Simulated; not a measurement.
# Molecular dynamics of ThTi2O6 (C2/m) (108 atoms)

How do the atoms of ThTi2O6 (C2/m) (108 atoms) move, and what local order do they keep?

Calculated with an electronic-structure code; Kohn-Sham DFT, PBE, PAW (set soft_2), plane waves.

This is a report of a sequence of runs, with most program output left out.

## 1. The starting structure

The cell holds 108 atoms: 12 Th, 24 Ti and 72 O. Cell: a = 9.822 Å, b = 11.472 Å, c = 14.072 Å, α = 90.0°, β = 118.8°, γ = 90.0°. It derives from ThTi2O6 (C2/m), repeated 1×3×2. ThTi2O6, space group C2/m, structure from the Crystallography Open Database, 1 x 3 x 2 conventional cells; every coordinate displaced by a Gaussian of 0.01 Å.

Before any run, some limits are plain. Only the Γ point is sampled, in a cell whose shortest periodic width is 9 Å. Spin–orbit coupling is left out, which matters for the levels of the heavy elements.

## 2. Single point at the start

The forces at the start show how far the geometry lies from a minimum of this functional.

File input.yaml:

```yaml
crystal:
  lattice:
    - [9.822, 0.0, 0.0]
    - [0.0, 11.472, 0.0]
    - [-6.78784, 0.0, 12.32665]
  atoms:
    - { symbol: Th, position: [0.00075, 0.0016, 0.00114] }
    - { symbol: Th, position: [0.5009, 0.16598, 0.00014] }
    - { symbol: Ti, position: [0.82186, 0.00015, 0.19713] }
    - { symbol: Ti, position: [0.17916, 0.0006, 0.30269] }
    - { symbol: Ti, position: [0.32155, 0.16671, 0.19674] }
    - { symbol: Ti, position: [0.67977, 0.16711, 0.30341] }
    - { symbol: O, position: [0.79654, 0.16583, 0.20566] }
    - { symbol: O, position: [0.20117, 0.16665, 0.29446] }
    - { symbol: O, position: [0.29731, 0.00086, 0.20648] }
    - { symbol: O, position: [0.70137, 0.00015, 0.29442] }
    - { symbol: O, position: [0.97457, 0.99897, 0.15734] }
    - { symbol: O, position: [0.02558, 0.99937, 0.34436] }
    - { symbol: O, position: [0.475, 0.16717, 0.15758] }
    - { symbol: O, position: [0.52568, 0.16679, 0.3431] }
    - { symbol: O, position: [0.6604, 0.99963, 0.05901] }
    - { symbol: O, position: [0.33948, 0.00026, 0.44146] }
    - { symbol: O, position: [0.16028, 0.16647, 0.05954] }
    - { symbol: O, position: [0.83893, 0.16603, 0.44157] }
    - { symbol: Th, position: [1.0e-05, 0.00026, 0.50022] }
    - { symbol: Th, position: [0.50252, 0.1672, 0.49983] }
    - { symbol: Ti, position: [0.82152, 0.99957, 0.69676] }
    - { symbol: Ti, position: [0.17841, 0.00035, 0.80134] }
    - { symbol: Ti, position: [0.32132, 0.16577, 0.69658] }
    - { symbol: Ti, position: [0.67596, 0.16615, 0.80204] }
    - { symbol: O, position: [0.79781, 0.16438, 0.70602] }
    - { symbol: O, position: [0.2013, 0.16617, 0.7941] }
    - { symbol: O, position: [0.29735, 6.0e-05, 0.70511] }
    - { symbol: O, position: [0.70036, 0.99941, 0.79374] }
    - { symbol: O, position: [0.976, 0.00169, 0.65729] }
    - { symbol: O, position: [0.02646, 0.00074, 0.84264] }
    - { symbol: O, position: [0.47308, 0.1677, 0.65685] }
    - { symbol: O, position: [0.52615, 0.16561, 0.84386] }
    - { symbol: O, position: [0.6601, 0.99872, 0.55842] }
    - { symbol: O, position: [0.33945, 0.00044, 0.94102] }
    - { symbol: O, position: [0.15943, 0.16642, 0.55855] }
    - { symbol: O, position: [0.84134, 0.16578, 0.94117] }
    - { symbol: Th, position: [0.00201, 0.33406, 0.00025] }
    - { symbol: Th, position: [0.49916, 0.50147, 0.99952] }
    - { symbol: Ti, position: [0.82072, 0.33281, 0.19744] }
    - { symbol: Ti, position: [0.17731, 0.33281, 0.30302] }
    - { symbol: Ti, position: [0.32177, 0.50019, 0.19737] }
    - { symbol: Ti, position: [0.6792, 0.50067, 0.30345] }
    - { symbol: O, position: [0.79747, 0.49963, 0.20571] }
    - { symbol: O, position: [0.20316, 0.49978, 0.29483] }
    - { symbol: O, position: [0.29675, 0.33267, 0.20596] }
    - { symbol: O, position: [0.70168, 0.33454, 0.29426] }
    - { symbol: O, position: [0.97168, 0.33252, 0.15657] }
    - { symbol: O, position: [0.02488, 0.33422, 0.34271] }
    - { symbol: O, position: [0.47394, 0.49934, 0.15687] }
    - { symbol: O, position: [0.52691, 0.49905, 0.34394] }
    - { symbol: O, position: [0.65984, 0.33256, 0.05823] }
    - { symbol: O, position: [0.33923, 0.33347, 0.4399] }
    - { symbol: O, position: [0.15971, 0.49903, 0.05776] }
    - { symbol: O, position: [0.83948, 0.50244, 0.4416] }
    - { symbol: Th, position: [0.99958, 0.33431, 0.49906] }
    - { symbol: Th, position: [0.50071, 0.49927, 0.49987] }
    - { symbol: Ti, position: [0.82108, 0.33111, 0.69774] }
    - { symbol: Ti, position: [0.17698, 0.3322, 0.80273] }
    - { symbol: Ti, position: [0.32137, 0.50111, 0.69762] }
    - { symbol: Ti, position: [0.67821, 0.50014, 0.80226] }
    - { symbol: O, position: [0.79866, 0.49936, 0.7054] }
    - { symbol: O, position: [0.20109, 0.49866, 0.79415] }
    - { symbol: O, position: [0.29844, 0.33363, 0.7064] }
    - { symbol: O, position: [0.69897, 0.33311, 0.79301] }
    - { symbol: O, position: [0.97657, 0.33389, 0.65916] }
    - { symbol: O, position: [0.02765, 0.33439, 0.8438] }
    - { symbol: O, position: [0.47389, 0.50074, 0.65784] }
    - { symbol: O, position: [0.52599, 0.50151, 0.84293] }
    - { symbol: O, position: [0.66089, 0.33214, 0.5586] }
    - { symbol: O, position: [0.33839, 0.33393, 0.94165] }
    - { symbol: O, position: [0.1604, 0.50009, 0.5585] }
    - { symbol: O, position: [0.83875, 0.50111, 0.94062] }
    - { symbol: Th, position: [0.00013, 0.66692, 0.99865] }
    - { symbol: Th, position: [0.50019, 0.83278, 0.99971] }
    - { symbol: Ti, position: [0.82101, 0.66784, 0.19653] }
    - { symbol: Ti, position: [0.17794, 0.66572, 0.30176] }
    - { symbol: Ti, position: [0.32256, 0.83244, 0.19778] }
    - { symbol: Ti, position: [0.67673, 0.83383, 0.30083] }
    [... 24 atom lines left out ...]
    - { symbol: O, position: [0.47256, 0.83337, 0.6558] }
    - { symbol: O, position: [0.52556, 0.83186, 0.84267] }
    - { symbol: O, position: [0.65933, 0.66695, 0.55722] }
    - { symbol: O, position: [0.34332, 0.66507, 0.94291] }
    - { symbol: O, position: [0.15941, 0.83393, 0.55795] }
    - { symbol: O, position: [0.84003, 0.83258, 0.94216] }
kpoints:
  mp_grid: { grid: [1, 1, 1] }
hamiltonian:
  xc: pbe
scf:
  occupations: { method: gaussian, width: 0.05 }
output:
  forces: true
  stress: true
```

Command:

```console
$ dft run input.yaml --threads 4 --pin off --max-ram 8192MiB --backend cpu --events-out ev --progress --plain --runs-dir out
```

The job ended after 27 s (4 threads of Arm Neoverse V1, shared host; peak memory 2.3 GiB; 1.7 min of CPU time).

Read from the output:

- free energy: -259828.8659 eV
- free energy per atom: -2405.8228 eV/atom
- SCF cycles: 10
- pressure: 4.524 GPa
- r.m.s. force component: 0.7695 eV/Å
- longest force: 2.06 eV/Å
- Fermi energy: 10.1 eV

The r.m.s. force component of 0.77 eV/Å and the pressure of 4.5 GPa set the starting point.

Neighbours are counted within 2.64 Å (O-Ti), 3.18 Å (O-Th).

Length of the force by element and coordination:

```csv
element,coordination,atoms,mean length of the force (eV/Å),spread,least,most
O,all,72,1.45,0.220,0.917,2.06
O,3,48,1.52,0.238,0.917,2.06
O,4,24,1.32,0.079,1.19,1.49
Th,all,12,0.365,0.180,0.137,0.725
Ti,all,24,1.18,0.262,0.709,1.53
```

## 3. Dynamics at 300 K

A Nosé–Hoover thermostat steers the temperature while disturbing the dynamics little. The time step is 1.0 fs.

input.yaml: that of step 2 with these lines changed.

```diff
@@ -16 +16,8 @@
   stress: true
+md:
+  timestep: 1.0
+  n_steps: 150
+  ensemble: nvt_nose_hoover
+  temperature: 300
+  initial_velocities: maxwell_boltzmann
+  seed: 5271
```

The job ended after 38 min (4 threads; peak memory 2.7 GiB; 2.5 h of CPU time).

The program notes that the SCF threshold is loose for the stress and it switched symmetry off.

Rows from the run:

```csv
time (fs),T (K),potential (meV/atom),conserved (meV/atom)
0.0,300,0.0,0.00
10.0,389,-11.5,-0.06
20.0,282,2.0,-0.01
30.0,299,-0.4,-0.04
40.0,261,4.4,-0.01
50.0,364,-9.0,-0.05
60.0,314,-2.9,-0.03
70.0,214,9.6,0.00
80.0,307,-2.3,-0.05
90.0,284,0.4,-0.01
100.0,323,-4.7,-0.06
110.0,186,12.8,0.02
120.0,365,-10.2,-0.06
130.0,328,-5.5,-0.02
140.0,282,0.2,-0.03
150.0,259,3.1,-0.02
```

Mean square displacement from the first frame to the last: Th 0.010 Å², Ti 0.0058 Å², O 0.022 Å².

Table of mean square displacement by time lag:

```csv
time lag (fs),O (Å²),Th (Å²),Ti (Å²)
1.0,5.2e-5,2.2e-6,1.3e-5
4.0,8.2e-4,3.5e-5,2.1e-4
7.0,0.00246,1.0e-4,6.2e-4
10.0,0.00481,2.1e-4,0.00124
16.0,0.0108,5.2e-4,0.00295
19.0,0.0141,7.3e-4,0.00396
22.0,0.0171,9.5e-4,0.00501
25.0,0.0199,0.00121,0.00608
28.0,0.0223,0.00148,0.00712
31.0,0.0242,0.00177,0.00812
34.0,0.0257,0.00207,0.00905
41.0,0.0277,0.00283,0.0109
44.0,0.0282,0.00316,0.0115
47.0,0.0287,0.00350,0.0121
50.0,0.0291,0.00385,0.0125
53.0,0.0295,0.00419,0.0129
56.0,0.0300,0.00453,0.0131
59.0,0.0303,0.00488,0.0132
65.0,0.0306,0.00555,0.0133
68.0,0.0304,0.00587,0.0132
71.0,0.0302,0.00619,0.0130
75.0,0.0297,0.00660,0.0128
```

Over the second half of 150 fs the temperature averages 293 K with swings of 48 K r.m.s. The conserved energy stays within 0.086 meV/atom, peak to peak. From first frame to last O has the largest mean square displacement, 0.022 Å² at the end; the farthest move is 0.32 Å. The run spans 0.15 ps, too short for its means to be equilibrium values.

## 4. Local order late in the run

The g(r) is a mean over the second half; what follows it is taken at the last frame.

Bonds before and after, by the cutoffs listed below:

```csv
pair,bonds before,bonds after,mean before (Å),mean after (Å),spread before (Å),spread after (Å)
O-Ti,144,144,1.965,1.992,0.127,0.109
O-Th,96,96,2.506,2.454,0.264,0.248
```

Density 6.08 g/cm³, 12.86 Å³ an atom.

Mean of 14 frames. g(r), total and by pair (bins of 0.2 Å):

```csv
r (Å),total,O-O,O-Ti,O-Th,Ti-Ti,Ti-Th,Th-Th
1.70,0.14,0.00,0.49,0.00,0.00,0.00,0.00
1.90,2.08,0.00,7.04,0.00,0.00,0.00,0.00
2.10,1.12,0.00,3.69,0.19,0.00,0.00,0.00
2.30,1.29,0.13,0.57,7.17,0.00,0.00,0.00
2.50,0.62,1.02,0.00,1.10,0.00,0.00,0.00
2.70,1.41,2.91,0.00,0.76,0.00,0.00,0.00
2.90,0.91,1.68,0.00,1.08,0.20,0.00,0.00
3.10,0.93,1.60,0.00,0.09,4.12,0.00,0.00
3.30,0.80,1.52,0.00,0.00,2.56,0.00,0.00
3.50,0.60,0.61,0.14,0.12,0.02,5.33,0.00
3.70,0.88,0.58,0.92,0.54,1.02,4.12,1.46
3.90,1.56,1.43,1.69,0.44,2.13,3.85,4.83
4.10,0.82,0.22,1.81,1.20,0.00,0.17,0.00
4.30,1.10,0.38,2.63,1.03,0.00,0.00,0.00
4.50,1.11,0.96,1.13,2.40,0.00,0.00,0.00
4.70,1.24,1.07,1.14,2.87,0.12,0.00,0.00
4.90,0.86,0.60,1.37,0.72,1.71,0.00,0.00
5.10,0.67,0.99,0.51,0.09,0.76,0.02,2.44
5.30,1.53,2.16,0.23,1.00,4.07,2.63,2.67
5.50,1.05,1.38,0.10,1.39,0.22,3.49,1.53
5.70,0.52,0.52,0.85,0.23,0.00,0.13,0.00
5.90,0.93,0.96,1.08,1.17,0.22,0.00,0.00
6.10,1.02,1.04,1.14,1.11,0.48,0.77,0.00
6.30,0.89,1.00,0.76,0.54,1.03,1.86,0.00
6.50,0.86,0.85,1.05,0.10,0.75,1.98,1.77
6.70,1.25,1.23,1.21,1.15,1.39,1.50,2.42
6.90,1.01,0.83,1.35,1.32,0.29,0.49,0.57
7.10,1.09,0.57,1.56,1.75,1.56,0.59,1.30
```

Bonds by pair of elements; cutoffs follow the first minimum of g(r), held within bounds set by covalent radii, and pairs that aren't listed don't count as bonded:

```csv
pair A-B,cutoff (Å),bonds,mean length (Å),spread (Å),shortest (Å),B about A,A about B
O-Ti,2.64,144,1.99,0.109,1.80,2,6
O-Th,3.18,96,2.45,0.248,2.15,1.33,8
```

How many atoms have how many bonded neighbours:

```csv
element,mean,3,4,6,8
O,3.33,48,24,0,0
Th,8,0,0,0,12
Ti,6,0,0,24,0
```

Bond angles, per cent of each kind in bins of 5°:

```csv
angle (°),O-Ti-O,O-Th-O,Th-O-Ti,Ti-O-Ti,Th-O-Th
55–60,0.0,5.4,0.0,0.0,0.0
60–65,0.0,13.1,0.0,0.0,0.0
65–70,0.0,7.4,0.0,0.0,0.0
70–75,0.0,2.7,0.0,0.0,0.0
75–80,11.4,0.0,0.0,0.0,0.0
80–85,18.3,3.6,0.0,0.0,0.0
85–90,11.1,11.0,0.6,0.0,0.0
90–95,10.3,11.3,22.0,2.1,0.0
95–100,14.4,2.4,17.3,37.5,0.0
100–105,11.4,0.9,3.0,35.4,0.0
105–110,2.5,3.3,1.8,0.0,45.8
110–115,0.6,5.7,9.5,0.0,54.2
115–120,0.0,12.2,25.6,0.0,0.0
120–125,0.0,6.9,5.4,0.0,0.0
125–130,0.0,0.0,0.6,0.0,0.0
130–135,0.0,0.0,1.8,0.0,0.0
135–140,0.0,0.0,5.4,0.0,0.0
140–145,0.0,0.0,6.6,0.0,0.0
145–150,0.0,0.0,0.6,1.0,0.0
150–155,1.1,0.0,0.0,4.2,0.0
155–160,6.4,0.0,0.0,14.6,0.0
160–165,5.3,0.0,0.0,4.2,0.0
165–170,2.5,0.3,0.0,1.0,0.0
170–175,3.9,4.5,0.0,0.0,0.0
175–180,0.8,9.5,0.0,0.0,0.0
```

Bond angles (no mean is given where the spread exceeds 20°):

```csv
angle,count,mean (°),spread (°)
O-Ti-O,360,-,-
O-Th-O,336,-,-
Th-O-Ti,168,111,15.7
Ti-O-Ti,96,-,-
Th-O-Th,24,110,2.7
```

Bond length by coordination (bonds to H left out):

```csv
element,coordination,atoms,mean bond length (Å)
O,3,48,2.14
O,4,24,2.24
```

First main peaks of g(r), for some of the pairs, lie near 2.70 Å (O-O), 1.92 Å (O-Ti), 2.34 Å (O-Th), 3.13 Å (Ti-Ti), 3.61 Å (Ti-Th) and 3.82 Å (Th-Th). By these cutoffs 67 % of O atoms have 3, all Th atoms have 8 and all Ti atoms have 6 bonded neighbours.

[end of part 1 of 2]

[Logs are printed without paths, hosts, clocks, repeated set-up lines and the standing remarks that a program may print on its own settings, such as how far it seeks lower states.]

[Hosts, paths, dates, database ids (printed as entryN), source tags and the programs' standing remarks are cut or masked in the printed files.]
